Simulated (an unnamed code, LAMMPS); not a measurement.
## Which site? a vacancy of O in amorphous SiO1.7 (154 atoms)

Aim: make a vacancy of O at several sites of amorphous SiO1.7 (154 atoms), relax each, and compare their energies.

Method: Kohn-Sham DFT, PBE, PAW (set soft_2), plane waves, in the unnamed code.

## 1. The starting structure

The cell holds 154 atoms: 57 Si and 97 O. Its edges and angles: a = 13.312 Å, b = 13.312 Å, c = 13.312 Å, α = 90.0°, β = 90.0°, γ = 90.0°. 154 atoms (57 Si, 97 O) placed at random at 2.22 g/cm³, melted at 5000 K for 10 ps at fixed volume with the Tersoff Si-O potential (Munetoh et al., Comput. Mater. Sci. 39, 334 (2007)). Quenched from 5000 K to 100 K at 1000 K/ps and fixed volume, held 5 ps.

Limits known from the start: The quench rate of 1000 K/ps is orders of magnitude faster than experiment, which tends to freeze in extra defects. The starting topology of bonds comes from the classical model, and needn't be the one that DFT or experiment would give. The Brillouin zone is sampled at Γ only, in a cell whose shortest periodic width is 13 Å.

## 2. Single point at the start

The forces at the start show how far the geometry lies from a minimum of this functional.

input.yaml reads:

```yaml
crystal:
  lattice:
    - [13.3125, 0.0, 0.0]
    - [0.0, 13.3125, 0.0]
    - [0.0, 0.0, 13.3125]
  atoms:
    - { symbol: Si, position: [0.18002, 0.11536, 0.98195] }
    - { symbol: Si, position: [0.64316, 0.51329, 0.22375] }
    - { symbol: Si, position: [0.23604, 0.97373, 0.15854] }
    - { symbol: Si, position: [0.77592, 0.28407, 0.42218] }
    - { symbol: Si, position: [0.7311, 0.18478, 0.63527] }
    - { symbol: Si, position: [0.82707, 0.69039, 0.34987] }
    - { symbol: Si, position: [0.15126, 0.51567, 0.27682] }
    - { symbol: Si, position: [0.54229, 0.36221, 0.10402] }
    - { symbol: Si, position: [0.9094, 0.12229, 0.36587] }
    - { symbol: Si, position: [0.86286, 0.68196, 0.80823] }
    - { symbol: Si, position: [0.09034, 0.16896, 0.19256] }
    - { symbol: Si, position: [0.79446, 0.03018, 0.26833] }
    - { symbol: Si, position: [0.38206, 0.3392, 0.55627] }
    - { symbol: Si, position: [0.48486, 0.58444, 0.06106] }
    - { symbol: Si, position: [0.7288, 0.26035, 0.80143] }
    - { symbol: Si, position: [0.09759, 0.75052, 0.82375] }
    - { symbol: Si, position: [0.56703, 0.83478, 0.55201] }
    - { symbol: Si, position: [0.29947, 0.27762, 0.85399] }
    - { symbol: Si, position: [0.57653, 0.09711, 0.33211] }
    - { symbol: Si, position: [0.47271, 0.91924, 0.22346] }
    - { symbol: Si, position: [0.13579, 0.43951, 0.81163] }
    - { symbol: Si, position: [0.3323, 0.55012, 0.66295] }
    - { symbol: Si, position: [0.96951, 0.33226, 0.32889] }
    - { symbol: Si, position: [0.28848, 0.66774, 0.15687] }
    - { symbol: Si, position: [0.19372, 0.85743, 0.44591] }
    - { symbol: Si, position: [0.7737, 0.02578, 0.87407] }
    - { symbol: Si, position: [0.82736, 0.36004, 0.90954] }
    - { symbol: Si, position: [0.90017, 0.88761, 0.10463] }
    - { symbol: Si, position: [0.99649, 0.6038, 0.13056] }
    - { symbol: Si, position: [0.34968, 0.77334, 0.60816] }
    - { symbol: Si, position: [0.33039, 0.00429, 0.67254] }
    - { symbol: Si, position: [0.94038, 0.43156, 0.70525] }
    [... 116 atom lines left out ...]
    - { symbol: O, position: [0.54482, 0.95968, 0.12602] }
    - { symbol: O, position: [0.65578, 0.77732, 0.91178] }
    - { symbol: O, position: [0.88216, 0.56951, 0.1127] }
    - { symbol: O, position: [0.24843, 0.79834, 0.54103] }
    - { symbol: O, position: [0.36356, 0.54343, 0.78348] }
    - { symbol: O, position: [0.65251, 0.83125, 0.64062] }
kpoints:
  mp_grid: { grid: [1, 1, 1] }
hamiltonian:
  xc: pbe
scf:
  occupations: { method: fermi_dirac, width: 0.05 }
output:
  forces: true
```

Command:

```bash
$ dft run input.yaml --threads 4 --pin off --max-ram 8192MiB --backend cpu --events-out ev --progress --plain --runs-dir out
```

The log of the run:

```text
[...]
Pseudopotentials: kind: paw
Pseudopotential: Si, paw, valence charge 4, recommended cutoff 420 eV (normal), Si.paw
Pseudopotential: O, paw, valence charge 6, recommended cutoff 420 eV (normal), O.paw
[... 5 lines on functional and potentials left out ...]
Crystal: 154 atoms, lattice volume = 2359.277 Å³
Basis set: ecut = 420 eV, 46297 PW (Γ), exchange–correlation on 180×180×180 points (8 copies of the dense FFT grid, shifted against one another)
Bands: 559, of which v1, the nominal top of the filled ones, is band 405 counted from 1 (404 counted from 0)
Symmetry: 1 space group operations
Space group: P1 (ITA 1), of the structure as read, at distance tolerance 1.3e-4 Å
k-points: 1
[... 5 lines on functional and potentials left out ...]
Initial density: superposition of atomic densities (neutral atoms: chi_scale 0, normalization atom), corrected by the library's trained network
Initial wavefunctions: pseudopotential atomic-orbital guess
[...]
SCF iter   1: F=—  HF=-91352.164205 eV  |F-HF|=—  |Δ(HF+E_count)|=         —  Δρ=1.09e-2  dr2=9.94e0  ethr=1.77e-3  ⟨swp⟩=6.0  Hψ=2671  notcnv=0  defer=79
preconditioner: auto → LDOS  [metal: Δε(μ)=0.024 eV  Ē_g=14.434 eV  σ=0.050 eV  W_gap=0.12  n_scr=460 (ndim 8)  ℏωp=21.6 eV  f_vac=0.191  D(μ)=26.18/eV (n_scr^D=122)  β→1.0]
[...]
SCF iter  15: F=—  HF=-91350.834687 eV  |F-HF|=—  |Δ(HF+E_count)|=   1.02e-9  Δρ=1.81e-6  dr2=1.10e-7  ethr=4.99e-11  ⟨swp⟩=2.0  Hψ=835  notcnv=0  defer=127
SCF iter  16: F=-91350.834687 eV  HF=-91350.834687 eV  |F-HF|=2.18e-8  |Δ(HF+E_count)|=   1.16e-9  Δρ=1.12e-6  dr2=4.25e-8  ethr=1.23e-11  ⟨swp⟩=4.0  Hψ=1591  notcnv=0
SCF 1 converged in 16 iterations: F = -91350.834687 eV  dr2 = 4.25e-8
[...]
SCF converged after 16 iterations
Free energy (F): -91350.834687 eV
Harris-Foulkes:  -91350.834687 eV  (|F-HF|=2.18e-8)
Internal energy: -91350.584763 eV  (E = F + TS)
E sigma→0 (E₀):  -91350.709725 eV
Entropy (-TS):   -0.249924 eV (-1.623 meV/atom)
Fermi energy:    5.508619 eV
--- Per-component energies (eV) ---
[...]
Σ components = -91350.834687   (vs F -91350.834687, Δ=0.00e0)
--- Forces (eV/Å), atoms counted from 1 ---
  atom   1  Si    -0.47703209    -0.48322468     2.36463268
  atom   2  Si     1.54331688     0.11594139     1.19641310
  atom   3  Si    -1.05255862     1.54438193    -1.63025778
  atom   4  Si    -3.34563676     3.96475213     1.42174509
[...]
atom 154  O     -0.13253281    -0.44926408     0.18368392
  max |Σ_I F_I| component: 7.41e-5 eV/Å
```

The job ended after 45 s (4 threads of Arm Neoverse V2, shared host; peak memory 3.3 GiB).

Reading the cycles: dr2 is the Hartree energy of the density residual (eV), the measure of convergence; HF is the Harris–Foulkes estimate of the energy, which meets the free energy F at convergence.

The r.m.s. force at the start is 1.4 eV/Å.

## 3. Relaxation

With the cell held, the atoms are moved downhill towards a nearby minimum.

input.yaml reads:

```yaml
crystal:
  lattice:
    - [13.3125, 0.0, 0.0]
    - [0.0, 13.3125, 0.0]
    - [0.0, 0.0, 13.3125]
  atoms:
    [... the 154 atom lines of step 2 ...]
kpoints:
  mp_grid: { grid: [1, 1, 1] }
hamiltonian:
  xc: pbe
scf:
  occupations: { method: fermi_dirac, width: 0.05 }
output:
  forces: true
relax:
  f_tol: 0.05
  max_steps: 120
```

The log of the run:

```text
[...]
Pseudopotentials: kind: paw
Pseudopotential: Si, paw, valence charge 4, recommended cutoff 420 eV (normal), Si.paw
Pseudopotential: O, paw, valence charge 6, recommended cutoff 420 eV (normal), O.paw
[...]
Crystal: 154 atoms, lattice volume = 2359.277 Å³
Basis set: ecut = 420 eV, 46297 PW (Γ), exchange–correlation on 180×180×180 points (8 copies of the dense FFT grid, shifted against one another)
Bands: 559, of which v1, the nominal top of the filled ones, is band 405 counted from 1 (404 counted from 0)
Symmetry: 1 space group operations
Space group: P1 (ITA 1), of the structure as read, at distance tolerance 1.3e-4 Å
k-points: 1
[...]
Initial density: superposition of atomic densities (neutral atoms: chi_scale 0, normalization atom), corrected by the library's trained network
Initial wavefunctions: pseudopotential atomic-orbital guess
[...]
SCF iter   1: F=—  HF=-91352.164205 eV  |F-HF|=—  |Δ(HF+E_count)|=         —  Δρ=1.09e-2  dr2=9.94e0  ethr=1.77e-3  ⟨swp⟩=6.0  Hψ=2671  notcnv=0  defer=79
preconditioner: auto → LDOS  [metal: Δε(μ)=0.024 eV  Ē_g=14.434 eV  σ=0.050 eV  W_gap=0.12  n_scr=460 (ndim 8)  ℏωp=21.6 eV  f_vac=0.191  D(μ)=26.18/eV (n_scr^D=122)  β→1.0]
[...]
SCF iter  10: F=—  HF=-91350.834693 eV  |F-HF|=—  |Δ(HF+E_count)|=   3.24e-5  Δρ=4.27e-5  dr2=7.72e-5  ethr=3.99e-8  ⟨swp⟩=2.0  Hψ=692  notcnv=0  defer=127
SCF iter  11: F=-91350.834673 eV  HF=-91350.834687 eV  |F-HF|=1.41e-5  |Δ(HF+E_count)|=   5.32e-6  Δρ=2.36e-5  dr2=2.27e-5  ethr=7.72e-9  ⟨swp⟩=4.0  Hψ=1380  notcnv=0
SCF 1 converged in 11 iterations: F = -91350.834673 eV  dr2 = 2.27e-5
[...]
relax step   1: F+E_penalty+E_count = -91350.83467338 eV  Δ(F+E_penalty+E_count) = +0.000e0 eV  max|allowed force component| = 5.439e0 eV/Å  Δτ_max = 0.0000 Å  (11 SCF iters, dr2 threshold 6.25e-5 eV, accepted)
[... from here on, the SCF cycles and remarks between the steps are left out, and one step in 5 is shown ...]
relax step   2: F+E_penalty+E_count = -91363.07229625 eV  Δ(F+E_penalty+E_count) = -1.224e1 eV  max|allowed force component| = 4.472e0 eV/Å  Δτ_max = 0.1949 Å  (10 SCF iters, dr2 threshold 1.00e-4 eV, accepted)
relax step   5: F+E_penalty+E_count = -91380.81473301 eV  Δ(F+E_penalty+E_count) = -3.231e0 eV  max|allowed force component| = 9.223e-1 eV/Å  Δτ_max = 0.1942 Å  (13 SCF iters, dr2 threshold 1.00e-4 eV, accepted)
relax step  10: F+E_penalty+E_count = -91388.95079558 eV  Δ(F+E_penalty+E_count) = -1.652e0 eV  max|allowed force component| = 9.922e-1 eV/Å  Δτ_max = 0.1950 Å  (13 SCF iters, dr2 threshold 1.00e-4 eV, accepted)
relax step  15: F+E_penalty+E_count = -91393.84703478 eV  Δ(F+E_penalty+E_count) = -5.516e-1 eV  max|allowed force component| = 5.309e-1 eV/Å  Δτ_max = 0.1952 Å  (8 SCF iters, dr2 threshold 1.00e-4 eV, accepted)
relax step  20: F+E_penalty+E_count = -91396.71772008 eV  Δ(F+E_penalty+E_count) = -5.322e-1 eV  max|allowed force component| = 5.721e-1 eV/Å  Δτ_max = 0.1950 Å  (9 SCF iters, dr2 threshold 1.00e-4 eV, accepted)
relax step  25: F+E_penalty+E_count = -91398.90215077 eV  Δ(F+E_penalty+E_count) = -4.476e-1 eV  max|allowed force component| = 3.868e-1 eV/Å  Δτ_max = 0.1976 Å  (6 SCF iters, dr2 threshold 1.00e-4 eV, accepted)
relax step  30: F+E_penalty+E_count = -91399.66529279 eV  Δ(F+E_penalty+E_count) = -5.446e-2 eV  max|allowed force component| = 2.204e-1 eV/Å  Δτ_max = 0.1095 Å  (5 SCF iters, dr2 threshold 1.00e-4 eV, accepted)
[...]
relax step  55: F+E_penalty+E_count = -91403.08929807 eV  Δ(F+E_penalty+E_count) = -1.999e-1 eV  max|allowed force component| = 4.704e-1 eV/Å  Δτ_max = 0.0974 Å  (10 SCF iters, accepted)
[...]
relax step  75: F+E_penalty+E_count = -91404.32664461 eV  Δ(F+E_penalty+E_count) = -7.909e-3 eV  max|allowed force component| = 6.034e-2 eV/Å  Δτ_max = 0.0338 Å  (6 SCF iters, dr2 threshold 5.29e-6 eV, accepted)
relax step  80: F+E_penalty+E_count = -91404.37448425 eV  Δ(F+E_penalty+E_count) = -8.783e-3 eV  max|allowed force component| = 1.527e-1 eV/Å  Δτ_max = 0.0531 Å  (6 SCF iters, dr2 threshold 1.00e-5 eV, accepted)
relax step  85: F+E_penalty+E_count = -91404.41097620 eV  Δ(F+E_penalty+E_count) = -7.506e-3 eV  max|allowed force component| = 1.491e-1 eV/Å  Δτ_max = 0.0465 Å  (5 SCF iters, dr2 threshold 3.14e-5 eV, accepted)
relax step  88: F+E_penalty+E_count = -91404.43524686 eV  Δ(F+E_penalty+E_count) = -7.659e-3 eV  max|allowed force component| = 2.927e-1 eV/Å  Δτ_max = 0.1948 Å  (8 SCF iters, dr2 threshold 5.36e-6 eV, accepted)
[...]
Step cancelled. What follows is not a result of the run: it is the report of the last solve that finished, which converged after 8 SCF iterations.
Free energy (F): -91404.435247 eV
Harris-Foulkes:  -91404.435247 eV  (|F-HF|=4.79e-7)
Internal energy: -91404.434572 eV  (E = F + TS)
E sigma→0 (E₀):  -91404.434909 eV
Entropy (-TS):   -0.000675 eV (-0.004 meV/atom)
Fermi energy:    5.249389 eV
--- Per-component energies (eV) ---
[...]
Σ components = -91404.435247   (vs F -91404.435247, Δ=0.00e0)
--- Forces (eV/Å), atoms counted from 1 ---
  atom   1  Si    -0.01261876     0.02424112    -0.00106022
  atom   2  Si    -0.02342613    -0.04016381    -0.01469287
  atom   3  Si    -0.00264374    -0.00261607     0.00886160
  atom   4  Si    -0.01852338     0.02715667     0.02859826
[...]
atom 154  O     -0.01997169     0.02086058    -0.00763626
  max |Σ_I F_I| component: 1.58e-4 eV/Å
End of that report.
Error: SIGTERM received: cancelled by the caller after 3 completed SCF iterations
```

The job ended after 38 min (4 threads; peak memory 3.3 GiB).

The relaxation was stopped at its limit after 88 steps, 53.6 eV below its start, with a largest force component of 0.29 eV/Å.

(Continued in part 2 of 3.)

[Logs are printed without paths, hosts, clocks, repeated set-up lines and the standing remarks that a program may print on its own settings, such as how far it seeks lower states.]

[Hosts, paths, dates, database ids (printed as entryN), source tags and the programs' standing remarks are cut or masked in the printed files.]
